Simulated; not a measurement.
## MgS (F-43m) as a reference phase

Wanted: MgS (F-43m) at rest, in the settings of the defect cells.

Method: plane-wave PAW DFT, PBEsol; relaxation of a reference phase for chemical potentials; PAW set soft_1.

The structure was built from a prototype and need not be the compound's stable phase.

## Step 1: The starting structure

It takes space group F-43m (No. 216, cubic). Conventional cell: a = 5.620 Å, b = 5.620 Å, c = 5.620 Å, α = 90.00°, β = 90.00°, γ = 90.00°. Nearest to Mg lie 4 S at 2.43 Å. Nearest to S lie 4 Mg at 2.43 Å. Farther neighbours and most contacts between anions are not listed.

## Step 2: Reference phase

Cell and atoms are relaxed together, until forces and stress fall under their thresholds.

Contents of pbesol/input.yaml:

```yaml
crystal:
  lattice:
    - [0.0, 2.81, 2.81]
    - [2.81, 0.0, 2.81]
    - [2.81, 2.81, 0.0]
  atoms:
    - { symbol: Mg, position: [0.0, 0.0, 0.0] }
    - { symbol: S, position: [0.25, 0.25, 0.25] }
basis:
  ecutwfc: 420
  xc_grid: 2
hamiltonian:
  xc: pbesol
  pseudopotentials: { kind: paw, paw: { folder: soft_1 }, xc_functional: pbe }
kpoints:
  mp_grid: { grid: [8, 8, 8] }
scf:
  occupations: { method: fermi_dirac, width: 0.01 }
  max_iter: 150
output:
  forces: true
  stress: true
relax:
  f_tol: 0.01
  max_steps: 60
  cell: {}
checkpoint:
  write: "../pbesol.run"
  compress: false
  write_wavefunctions: false
  write_every: 100000
```

Run with:

```
$ dft run input.yaml --threads 4 --pin off --max-ram 15073MiB --backend cpu --events-out ev --progress --plain --runs-dir out
```

Numbers of over 12 decimals in the logs are rounded to 6 here.

Log:

```text
[... repeated set-up lines and file paths are left out, and long positions are rounded to six places ...]
Engine: dft, aarch64-unknown-linux-gnu
Pseudopotentials: kind: paw
Pseudopotential: Mg, paw, valence charge 10, recommended cutoff 420 eV (normal), soft_1/Mg.paw
Pseudopotential: S, paw, valence charge 6, recommended cutoff 420 eV (normal), soft_1/S.paw
Functional definition: PBEsol
  exchange = pbesol_x
  correlation = pbesol_c
Crystal: 2 atoms, lattice volume = 44.376 Å³
Basis set: ecut = 420 eV, 893 PW (Γ), exchange–correlation on 54×54×54 points (8 copies of the dense FFT grid, shifted against one another)
Bands: 12, of which v1, the nominal top of the filled ones, is band 8 counted from 1 (7 counted from 0)
Symmetry: 24 space group operations
Space group: F-43m (ITA 216), of the structure as read, at distance tolerance 3.5e-5 Å
k-points: 29 of 512 (time reversal used)
Non-local potential: Mg, projectors of the file, l = 0: 3, l = 1: 2, l = 2: 1
Non-local potential: S, projectors of the file, l = 0: 2, l = 1: 2, l = 2: 1
PAW form: soft (Blöchl's): semilocal exchange-correlation on the pseudo side does not see the compensation charge
PAW frozen core: Mg, regenerated for the run's functional, and the local potential with it (the file was generated under x = pbe(κ = 0.804, μ = 0.219515), c = pbe(β = 0.066725))
PAW frozen core: S, regenerated for the run's functional, and the local potential with it (the file was generated under x = pbe(κ = 0.804, μ = 0.219515), c = pbe(β = 0.066725))
PAW one-centre angular grid: Mg, 110 points (default); XC on 64 Gauss nodes
PAW one-centre angular grid: S, 110 points (default); XC on 64 Gauss nodes
Initial density: superposition of atomic densities (chi_scale 0.1, normalization cell, long waves kept (reshape's long-wave potential 0.00 eV rms))
Initial wavefunctions: pseudopotential atomic-orbital guess
Functional: x = pbesol(κ = 0.804, μ = 0.123457), c = pbesol(β = 0.046)
SCF iter   1: F=—  HF=-2799.869407 eV  |F-HF|=—  |Δ(HF+E_count)|=         —  Δρ=3.55e-2  dr2=5.35e-1  ethr=3.10e-3  ⟨swp⟩=6.1  Hψ=2462  notcnv=0
preconditioner: auto → none  [insulator: Δε(μ)=3.578 eV  Ē_g=11.304 eV  σ=0.010 eV  W_gap=1.00  n_scr=14 (ndim 8)  ℏωp=15.8 eV  f_vac=0.000  D(μ)=0.00/eV (n_scr^D=0)  ε∞_Penn≈2.9]
SCF iter   2: F=—  HF=-2799.751676 eV  |F-HF|=—  |Δ(HF+E_count)|=   1.18e-1  Δρ=1.45e-2  dr2=6.60e-2  ethr=3.10e-3  ⟨swp⟩=3.0  Hψ=899  notcnv=0
SCF iter   3: F=—  HF=-2799.758639 eV  |F-HF|=—  |Δ(HF+E_count)|=   6.96e-3  Δρ=3.48e-3  dr2=6.87e-3  ethr=4.12e-4  ⟨swp⟩=3.1  Hψ=669  notcnv=0
SCF iter   4: F=—  HF=-2799.759627 eV  |F-HF|=—  |Δ(HF+E_count)|=   9.88e-4  Δρ=7.73e-4  dr2=1.74e-4  ethr=4.30e-5  ⟨swp⟩=2.0  Hψ=545  notcnv=0
SCF iter   5: F=—  HF=-2799.759797 eV  |F-HF|=—  |Δ(HF+E_count)|=   1.70e-4  Δρ=1.22e-4  dr2=4.55e-6  ethr=1.09e-6  ⟨swp⟩=2.3  Hψ=603  notcnv=0
SCF iter   6: F=—  HF=-2799.759800 eV  |F-HF|=—  |Δ(HF+E_count)|=   3.61e-6  Δρ=1.05e-5  dr2=3.77e-8  ethr=6.25e-10  ⟨swp⟩=4.4  Hψ=1497  notcnv=0
SCF iter   7: F=-2799.759800 eV  HF=-2799.759800 eV  |F-HF|=8.63e-10  |Δ(HF+E_count)|=   1.21e-8  Δρ=1.66e-6  dr2=1.37e-9  ethr=2.36e-10  ⟨swp⟩=2.8  Hψ=1200  notcnv=0
SCF 1 converged in 7 iterations: F = -2799.759800 eV  dr2 = 1.37e-9
  greatest PAW one-centre occupation: 1.000 electrons in one spin orbital (limit 2), on the Mg atom at site 0 (counted from 0), in its partial waves of l = 0
relax step   1: F+E_penalty+E_count = -2799.75980048 eV  Δ(F+E_penalty+E_count) = +0.000e0 eV  max|allowed force component| = 1.180e-16 eV/Å  Δτ_max = 0.0000 Å  P = +1.003 GPa  Ω = 44.376 Å³  (7 SCF iters, dr2 threshold 1.00e-7 eV, accepted)
[... the SCF cycles and remarks between the steps are left out from here to the last step ...]
relax step   2: F+E_penalty+E_count = -2799.76181799 eV  Δ(F+E_penalty+E_count) = -2.018e-3 eV  max|allowed force component| = 5.089e-17 eV/Å  Δτ_max = 0.0000 Å  P = +0.333 GPa  Ω = 44.871 Å³  energy of the carried Pulay correction = -3.741e-5 eV  (4 SCF iters, dr2 threshold 2.00e-7 eV, accepted)
relax step   3: F+E_penalty+E_count = -2799.76206459 eV  Δ(F+E_penalty+E_count) = -2.466e-4 eV  max|allowed force component| = 2.660e-17 eV/Å  Δτ_max = 0.0000 Å  P = +0.008 GPa  Ω = 45.121 Å³  energy of the carried Pulay correction = -5.614e-5 eV  (4 SCF iters, dr2 threshold 2.00e-7 eV, accepted)
Initial wavefunctions: pseudopotential atomic-orbital guess (no wavefunctions were taken with the density)
iter 1 solved again at ethr=2.88e-7 eV; its pass at ethr=3.10e-3 eV (dr2=4.61e-5 eV) is discarded
SCF iter   1: F=—  HF=-2799.761611 eV  |F-HF|=—  |Δ(HF+E_count)|=         —  Δρ=3.18e-4  dr2=1.11e-6  ethr=2.88e-7  ⟨swp⟩=3.7  Hψ=3427  notcnv=0
SCF iter   2: F=—  HF=-2799.762001 eV  |F-HF|=—  |Δ(HF+E_count)|=   3.90e-4  Δρ=1.59e-4  dr2=3.09e-7  ethr=6.93e-9  ⟨swp⟩=2.0  Hψ=512  notcnv=0
SCF iter   3: F=—  HF=-2799.762110 eV  |F-HF|=—  |Δ(HF+E_count)|=   1.09e-4  Δρ=5.29e-5  dr2=3.96e-8  ethr=1.93e-9  ⟨swp⟩=2.0  Hψ=457  notcnv=0
SCF iter   4: F=—  HF=-2799.762122 eV  |F-HF|=—  |Δ(HF+E_count)|=   1.25e-5  Δρ=2.06e-6  dr2=3.44e-10  ethr=2.48e-10  ⟨swp⟩=2.2  Hψ=435  notcnv=0
SCF iter   5: F=-2799.762122 eV  HF=-2799.762122 eV  |F-HF|=1.91e-11  |Δ(HF+E_count)|=   1.57e-8  Δρ=1.82e-7  dr2=1.37e-11  ethr=1.00e-12  ⟨swp⟩=5.3  Hψ=1814  notcnv=0
SCF 4 converged in 5 iterations: F = -2799.762122 eV  dr2 = 1.37e-11
relax step   4: F+E_penalty+E_count = -2799.76212250 eV  Δ(F+E_penalty+E_count) = -5.791e-5 eV  max|allowed force component| = 3.238e-17 eV/Å  Δτ_max = 0.0000 Å  P = +0.009 GPa  Ω = 45.121 Å³  stress off target by 9.11e-3 GPa  SCF on the basis re-selected at this cell (its energy is not comparable with the rows above)  (5 SCF iters)
basis re-selected at this cell: Δ(F+E_penalty+E_count) = -5.791e-5 eV, ΔP = +0.001 GPa vs the last step (what re-selecting the basis moved, of the pressure what is left beyond the Pulay correction that the steps carried, after the strain that the cell walked [...]
SCF converged after 5 iterations
Free energy (F): -2799.762122 eV
Harris-Foulkes:  -2799.762122 eV  (|F-HF|=1.91e-11)
Internal energy: -2799.762122 eV  (E = F + TS)
E sigma→0 (E₀):  -2799.762122 eV
Fermi energy:    4.757443 eV
--- Per-component energies (eV) ---
  E_band       = -368.736943
  E_kinetic    = 177.012247
  E_local      = -1979.236953  (includes V_loc(G=0)·N_el)
  E_nonlocal   = 229.938658
  E_hartree    = 686.625586
  E_xc         = -115.101960
  E_vxc        = -117.694131  (∫ρ·V_xc dr)
  E_paw        = -882.115793  (= ΣΔE_a)
  E_vpaw       = -52.007857  (= ΣTr[D̂ρ^β])
  E_aug_tail   = -0.000149  (compensation charges beyond the density's cutoff)
  E_ewald      = -917.004569
  E_core_change = 0.120812  (= ΣΔE_core)
  E_smearing   = -0.000000  (= −TS)
  E_closure    = -0.000000  (closes the sum)
  Σ components = -2799.762122   (vs F -2799.762122, Δ=0.00e0)
--- Forces (eV/Å), atoms counted from 1 ---
  atom   1  Mg    -0.00000000    -0.00000000    -0.00000000
  atom   2  S      0.00000000     0.00000000     0.00000000
  max |Σ_I F_I| component: 4.63e-17 eV/Å
--- Stress (GPa, compression-positive) ---
        0.009106      -0.000000      -0.000000
       -0.000000       0.009106       0.000000
       -0.000000       0.000000       0.009106
  P = ⅓ Tr σ = 0.0091 GPa (0.091 kbar)
--- Relaxed structure (3 steps of the walk, 3 accepted, 1 SCFs on fresh bases) ---
  F+E_penalty+E_count = -2799.76212250 eV   max|allowed force component| = 3.238e-17 eV/Å   (the final SCF, on the basis selected at the relaxed cell)
  cell:  # Å, volume = 45.1210 Å³
    - [0, 2.825636, 2.825636]
    - [2.825636, 0, 2.825636]
    - [2.825636, 2.825636, 0]
  atoms:
    - { symbol: Mg, position: [0, 0, 0] }
    - { symbol: S, position: [0.25, 0.25, 0.25] }
```

Elapsed: 1.4 s, on 4 threads of Arm Neoverse V2, shared host; peak memory 0.29 GiB; 4.7 s of CPU time.

The steps of the relaxation:

| step | energy less that of the first step (eV) | largest force component (eV/Å) | pressure (GPa) | volume (Å³) |
| --- | --- | --- | --- | --- |
| 1 | 0.0000 | 0.0000 | 1.00 | 44.38 |
| 2 | -0.0020 | 0.0000 | 0.33 | 44.87 |
| 3 | -0.0023 | 0.0000 | 0.01 | 45.12 |
| 4* | -0.0023 | 0.0000 | 0.01 | 45.12 |

Relaxation steps marked * repeat the geometry before them on a plane-wave basis chosen anew for their cell, so energy and pressure can jump there.

Forces are held to the 24 operations that the run works with; a distortion that breaks them can't arise in this run.

| conventional cell, symmetrised | before | after | change |
| --- | --- | --- | --- |
| a (Å) | 5.620 | 5.651 | +0.6 % |
| b (Å) | 5.620 | 5.651 | +0.6 % |
| c (Å) | 5.620 | 5.651 | +0.6 % |
| volume (Å³/atom) | 22.19 | 22.56 | +1.7 % |

Final coordinates:

```xyz
2
Lattice="0.0000 2.8256 2.8256 2.8256 0.0000 2.8256 2.8256 2.8256 0.0000" Properties=species:S:1:pos:R:3 pbc="T T T"
Mg    0.0000    0.0000    0.0000
S     1.4128    1.4128    1.4128
```

This step gave:

```yaml
energy_per_atom_on_the_program_s_zero: -1399.8811 eV
```

The relaxation ends with a pressure of 0.01 GPa.

## Step 3: Results

| Property | Result |
| --- | --- |
| formation energy from Mg (hcp) and S (Pnnm) | -1.414 eV/atom |
| volume per atom, start and end | 22.19 and 22.56 Å³ |
| cell vectors at the end, lengths | 3.996, 3.996, 3.996 Å |

What this shows: The cell grew by 1.7 % in volume. The energy per atom is on the program's own zero and has a meaning only in differences between runs alike.

[Logs are printed without paths, hosts, clocks, repeated set-up lines and the standing remarks that a program may print on its own settings, such as how far it seeks lower states.]

[Elemental Th, Pa, Ac and Ra were run at their measured lattice, without relaxation.]

[Hosts, paths, dates, database ids (printed as entryN), source tags and the programs' standing remarks are cut or masked in the printed files.]
